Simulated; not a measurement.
## Collinear magnetic orders of CuAgO2

A self-consistent run ends on one state, which hangs on the start. Several orders of CuAgO2 are therefore started and their energies compared.

Calculated with an electronic-structure code; PBEsol with U = 6 eV on Cu d; plane-wave spin-polarised DFT, collinear, default PAW files, self-consistent single point.

This is a report of a sequence of runs, with most program output left out.

**1. The structure**

The structure is orthorhombic, space group Pmmm (No. 47). The conventional cell has a = 2.816 Å, b = 3.354 Å, c = 5.404 Å, α = 90.00°, β = 90.00°, γ = 90.00°. Nearest to Cu lie 4 O at 1.88 Å. Nearest to Ag lie 4 O at 2.23 Å. Nearest to O lie 2 Cu at 1.88 Å and 2 Ag at 2.23 Å. Farther neighbours and most contacts between anions are not listed.

As a file:

```cif
data_structure
_symmetry_space_group_name_H-M 'P 1'
_symmetry_Int_Tables_number 1
_cell_length_a 2.8164
_cell_length_b 3.3539
_cell_length_c 5.4042
_cell_angle_alpha 90.000
_cell_angle_beta 90.000
_cell_angle_gamma 90.000
_cell_volume 51.05
loop_
_atom_site_label
_atom_site_type_symbol
_atom_site_fract_x
_atom_site_fract_y
_atom_site_fract_z
_atom_site_occupancy
Cu1 Cu 0.50000 0.50000 0.50000 1
Ag2 Ag 0.00000 0.00000 0.00000 1
O3 O 0.00000 0.50000 0.27085 1
O4 O 0.00000 0.50000 0.72915 1
```

**2. Start 1: ferro +**

The density is converged from the given moments; the state reached depends on that start.

All moments start parallel, the simplest order.

input.yaml

```yaml
crystal:
  lattice:
    - [2.81644281, 0.0, 0.0]
    - [0.0, 3.35389257, 0.0]
    - [0.0, 0.0, 5.40417723]
  atoms:
    - { symbol: Cu, position: [0.5, 0.5, 0.5], spin: 1.0 }
    - { symbol: Ag, position: [0.0, 0.0, 0.0] }
    - { symbol: O, position: [0.0, 0.5, 0.27084978] }
    - { symbol: O, position: [0.0, 0.5, 0.72915022] }
magnetization:
  spin_polarized: true
kpoints:
  mp_grid: { grid: [12, 10, 6] }
hamiltonian:
  xc: pbesol
  hubbard: { sites: [{ species: Cu, l: d, u_eff: 6.0 }] }
scf:
  occupations: { method: fermi_dirac, width: 0.1 }
checkpoint:
  write: ground.run
  compress: false
  write_wavefunctions: false
  write_every: 100000
```

Run with:

```
$ dft run input.yaml --threads 2 --pin off --max-ram 5120MiB --backend cpu --events-out ev --progress --plain --runs-dir out
```

It took 28 s on 2 threads of Arm Neoverse V2, shared host; peak memory 0.69 GiB; 53 s of CPU time.

Site moment by atom:

```tsv
atom	site moment (μB)
Cu1	0.398
Ag2	-0.041
O3	0.038
O4	0.038
```

The run ends ferromagnetic, with moments up to 0.398 μB.

**3. Start 2: antiferro q=(1/2,1/2,1/2) +−**

Wavevectors q are in fractions of the reciprocal vectors of the first cell as typed.

Now an order with opposed moments, at the same cutoff and smearing.

To compare like with like, the orbital state of the lowest run so far is carried over.

This order needs a doubled cell of 8 atoms.

input.yaml

```yaml
crystal:
  lattice:
    - [5.63288562, 0.0, 0.0]
    - [2.81644281, 3.35389257, 0.0]
    - [2.81644281, 0.0, 5.40417723]
  atoms:
    - { symbol: Cu, position: [0.75, 0.5, 0.5], spin: 1.0 }
    - { symbol: Cu, position: [0.25, 0.5, 0.5], spin: -1.0 }
    - { symbol: Ag, position: [0.0, 0.0, 0.0] }
    - { symbol: Ag, position: [0.5, 0.0, 0.0] }
    - { symbol: O, position: [0.61457511, 0.5, 0.27084978] }
    - { symbol: O, position: [0.11457511, 0.5, 0.27084978] }
    - { symbol: O, position: [0.38542489, 0.5, 0.72915022] }
    - { symbol: O, position: [0.88542489, 0.5, 0.72915022] }
magnetization:
  spin_polarized: true
kpoints:
  mp_grid: { grid: [9, 9, 9] }
hamiltonian:
  xc: pbesol
  hubbard:
    occupation_matrices:
      a0_more:
        matrix:
          - [0.9935, 0.0, 0.0, -0.0066, 0.0]
          - [0.0, 0.9055, 0.0, 0.0, 0.0]
          - [0.0, 0.0, 0.9947, 0.0, 0.0]
          - [-0.0066, 0.0, 0.0, 0.9804, 0.0]
          - [0.0, 0.0, 0.0, 0.0, 0.9933]
      a0_less:
        matrix:
          - [0.9932, 0.0, 0.0, -0.0074, 0.0]
          - [0.0, 0.5358, 0.0, 0.0, 0.0]
          - [0.0, 0.0, 0.9945, 0.0, 0.0]
          - [-0.0074, 0.0, 0.0, 0.9788, 0.0]
          - [0.0, 0.0, 0.0, 0.0, 0.9931]
    sites:
      - { site: 0, l: d, u_eff: 6.0, starting_ns: [{ spin: up, occupation_matrix: a0_more }, { spin: down, occupation_matrix: a0_less }] }
      - { site: 1, l: d, u_eff: 6.0, starting_ns: [{ spin: up, occupation_matrix: a0_less }, { spin: down, occupation_matrix: a0_more }] }
scf:
  occupations: { method: fermi_dirac, width: 0.1 }
  lower_state_search: "off"
checkpoint:
  write: ground.run
  compress: false
  write_wavefunctions: false
  write_every: 100000
```

Run time: 36 s. Hardware: 2 threads; peak memory 1.3 GiB; 72 s of CPU time.

Site moment by atom:

```tsv
atom	site moment (μB)
Cu1	0.375
Cu2	-0.375
Ag3	0.000
Ag4	0.000
O5	0.000
O6	0.000
O7	0.000
O8	0.000
```

The run ends antiferromagnetic, with moments up to 0.375 μB, 2.01 meV an atom above the first run in free energy.

**4. Run 3 (antiferro q=(0,1/2,0) +−)**

To compare like with like, the orbital state of the lowest run so far is carried over.

The cell is doubled to 8 atoms to hold this order.

This run holds the same structure in another cell (a 5.633 → 2.816 Å, b 4.380 → 6.708 Å, c 6.094 → 5.404 Å, α 72.7 → 90.0°, β 62.5 → 90.0°, γ 50.0 → 90.0°).

input.yaml, the sections that differ from step 3:

```yaml
crystal:
  lattice:
    - [2.81644281, 0.0, 0.0]
    - [0.0, 6.70778514, 0.0]
    - [0.0, 0.0, 5.40417723]
  atoms:
    - { symbol: Cu, position: [0.5, 0.25, 0.5], spin: 1.0 }
    - { symbol: Cu, position: [0.5, 0.75, 0.5], spin: -1.0 }
    - { symbol: Ag, position: [0.0, 0.0, 0.0] }
    - { symbol: Ag, position: [0.0, 0.5, 0.0] }
    - { symbol: O, position: [0.0, 0.25, 0.27084978] }
    - { symbol: O, position: [0.0, 0.75, 0.27084978] }
    - { symbol: O, position: [0.0, 0.25, 0.72915022] }
    - { symbol: O, position: [0.0, 0.75, 0.72915022] }
kpoints:
  mp_grid: { grid: [12, 5, 6] }
# magnetization, hamiltonian, scf, checkpoint: as in step 3
```

Run time: 47 s. Hardware: 2 threads; peak memory 1.1 GiB.

Site moment by atom:

```tsv
atom	site moment (μB)
Cu1	0.382
Cu2	-0.382
Ag3	0.000
Ag4	0.000
O5	0.057
O6	-0.057
O7	0.057
O8	-0.057
```

The run ends antiferromagnetic, with moments up to 0.382 μB, 0.689 meV an atom above the first run in free energy.

**5. Order 4, typed as antiferro q=(0,1/2,1/2) +−**

To compare like with like, the orbital state of the lowest run so far is carried over.

This order needs a doubled cell of 8 atoms.

This run holds the same structure in another cell (c 5.404 → 6.360 Å, α 90.0 → 58.2°).

input.yaml, the sections that differ from step 4:

```yaml
crystal:
  lattice:
    - [2.81644281, 0.0, 0.0]
    - [0.0, 6.70778514, 0.0]
    - [0.0, 3.35389257, 5.40417723]
  atoms:
    - { symbol: Cu, position: [0.5, 0.0, 0.5], spin: 1.0 }
    - { symbol: Cu, position: [0.5, 0.5, 0.5], spin: -1.0 }
    - { symbol: Ag, position: [0.0, 0.0, 0.0] }
    - { symbol: Ag, position: [0.0, 0.5, 0.0] }
    - { symbol: O, position: [0.0, 0.11457511, 0.27084978] }
    - { symbol: O, position: [0.0, 0.61457511, 0.27084978] }
    - { symbol: O, position: [0.0, 0.88542489, 0.72915022] }
    - { symbol: O, position: [0.0, 0.38542489, 0.72915022] }
kpoints:
  mp_grid: { grid: [11, 6, 6] }
# magnetization, hamiltonian, scf, checkpoint: as in step 4
```

The job ended after 41 s (2 threads; peak memory 1 GiB; 82 s of CPU time).

The run ends antiferromagnetic, with moments up to 0.347 μB, 2.86 meV an atom above the first run in free energy.

**6. Ranking**

Lowest of the starts tried; no proof of the ground state. Ranking, by row:

```tsv
typed order	final state	order kept	energy over the lowest (meV an atom)	energy (meV a magnetic atom)	largest moment (μB)	net moment (μB a cell)	atoms
ferro +	ferromagnetic	yes	0	0	0.398	0.462	4
antiferro q=(0,1/2,0) +-	antiferromagnetic	yes	0.689	2.758	0.382	0	8
antiferro q=(1/2,1/2,1/2) +-	antiferromagnetic	yes	2.006	8.024	0.375	0	8
antiferro q=(0,1/2,1/2) +-	antiferromagnetic	yes	2.857	11.43	0.347	0	8
```

**7. Check by the couplings**

Couplings from a run on the lowest state (constrained moments), the nearest shells, then any above a tenth of the largest J:

```tsv
pair	distance (Å)	mean J (meV)	range within the shell (meV)
Cu–Cu	2.82	-1.29	0
Cu–Cu	3.35	1.64	0
Cu–Cu	4.38	0.00215	0
Cu–Cu	5.40	3.01	0
Cu–Cu	5.63	0.975	0
Cu–Cu	6.09	0.185	0
Cu–Cu	6.36	-0.278	0
Cu–Cu	6.56	-0.510	0
Cu–Cu	7.81	-0.341	0
Cu–Cu	8.45	-0.406	0
Cu–Cu	11.27	-0.325	0
```

With E = −Σ J e·e over ordered pairs, summed pair by pair out to 11.66 Å, the orders cost (meV a magnetic atom):

```tsv
typed order	self-consistent	from the couplings
ferro +	0.0	0.0
antiferro q=(0,1/2,0) +-	2.8	0.9
antiferro q=(1/2,1/2,1/2) +-	8.0	9.6
antiferro q=(0,1/2,1/2) +-	11.4	14.3
```

**8. Outcome**

| Item | Value |
| --- | --- |
| lowest state found | ferromagnetic (typed ferro +) |
| largest site moment in that state | 0.398 μB |
| net moment a cell in that state | 0.46 μB |
| next state | antiferromagnetic, 2.76 meV a magnetic atom higher |

In words: Of the runs that finished, the ferromagnetic state from the start «ferro +» lies lowest, with moments up to 0.398 μB, 2.8 meV a magnetic atom below the next, an antiferromagnetic state. A coupling run on the lowest state with moments reads a negative rotation (-7.7 meV a cell at q = (0.21, 0.00, 0.00) of its cell, a point of a coarse mesh), so another order, collinear or not, may lie lower; for orders in the ranking the self-consistent energies outweigh this reading. The couplings rank the orders as the self-consistent runs do; the largest miss is 2.84 meV, on an order at 11.4 meV. These are free energies at a smearing of 0.1 eV; extrapolated to zero width the step to the next state is 3.66 meV a magnetic atom.

Caveats: The k meshes of the cells are not all equivalent, which blurs small differences. Only free energies at a smearing of 0.1 eV are compared; with states at the Fermi level the differences shift at zero width. Only 4 distinct collinear end states were compared; further patterns, canted and longer-period orders are not in the ranking. The cell is a computed entry of a database, at its computed volume; whether it is the phase that this substance takes at low temperature was not checked, so the results belong to this structure alone. This state has no gap, for one spin at least. Whether the real crystal is a metal was not checked: correlation or a distortion that this level or cell lacks can open a gap in such compounds, and a U can create order in a metal.

[Logs and program files are shortened in this print: banners, set-up blocks, solver, clock and traceback lines can be left out without a mark of their own.]

[Logs are printed without paths, hosts, clocks, repeated set-up lines and the standing remarks that a program may print on its own settings, such as how far it seeks lower states.]

[Hosts, paths, dates, database ids (printed as entryN), source tags and the programs' standing remarks are cut or masked in the printed files.]

[Where a cell is said to come from a database of computed structures, the database is the Materials Project.]
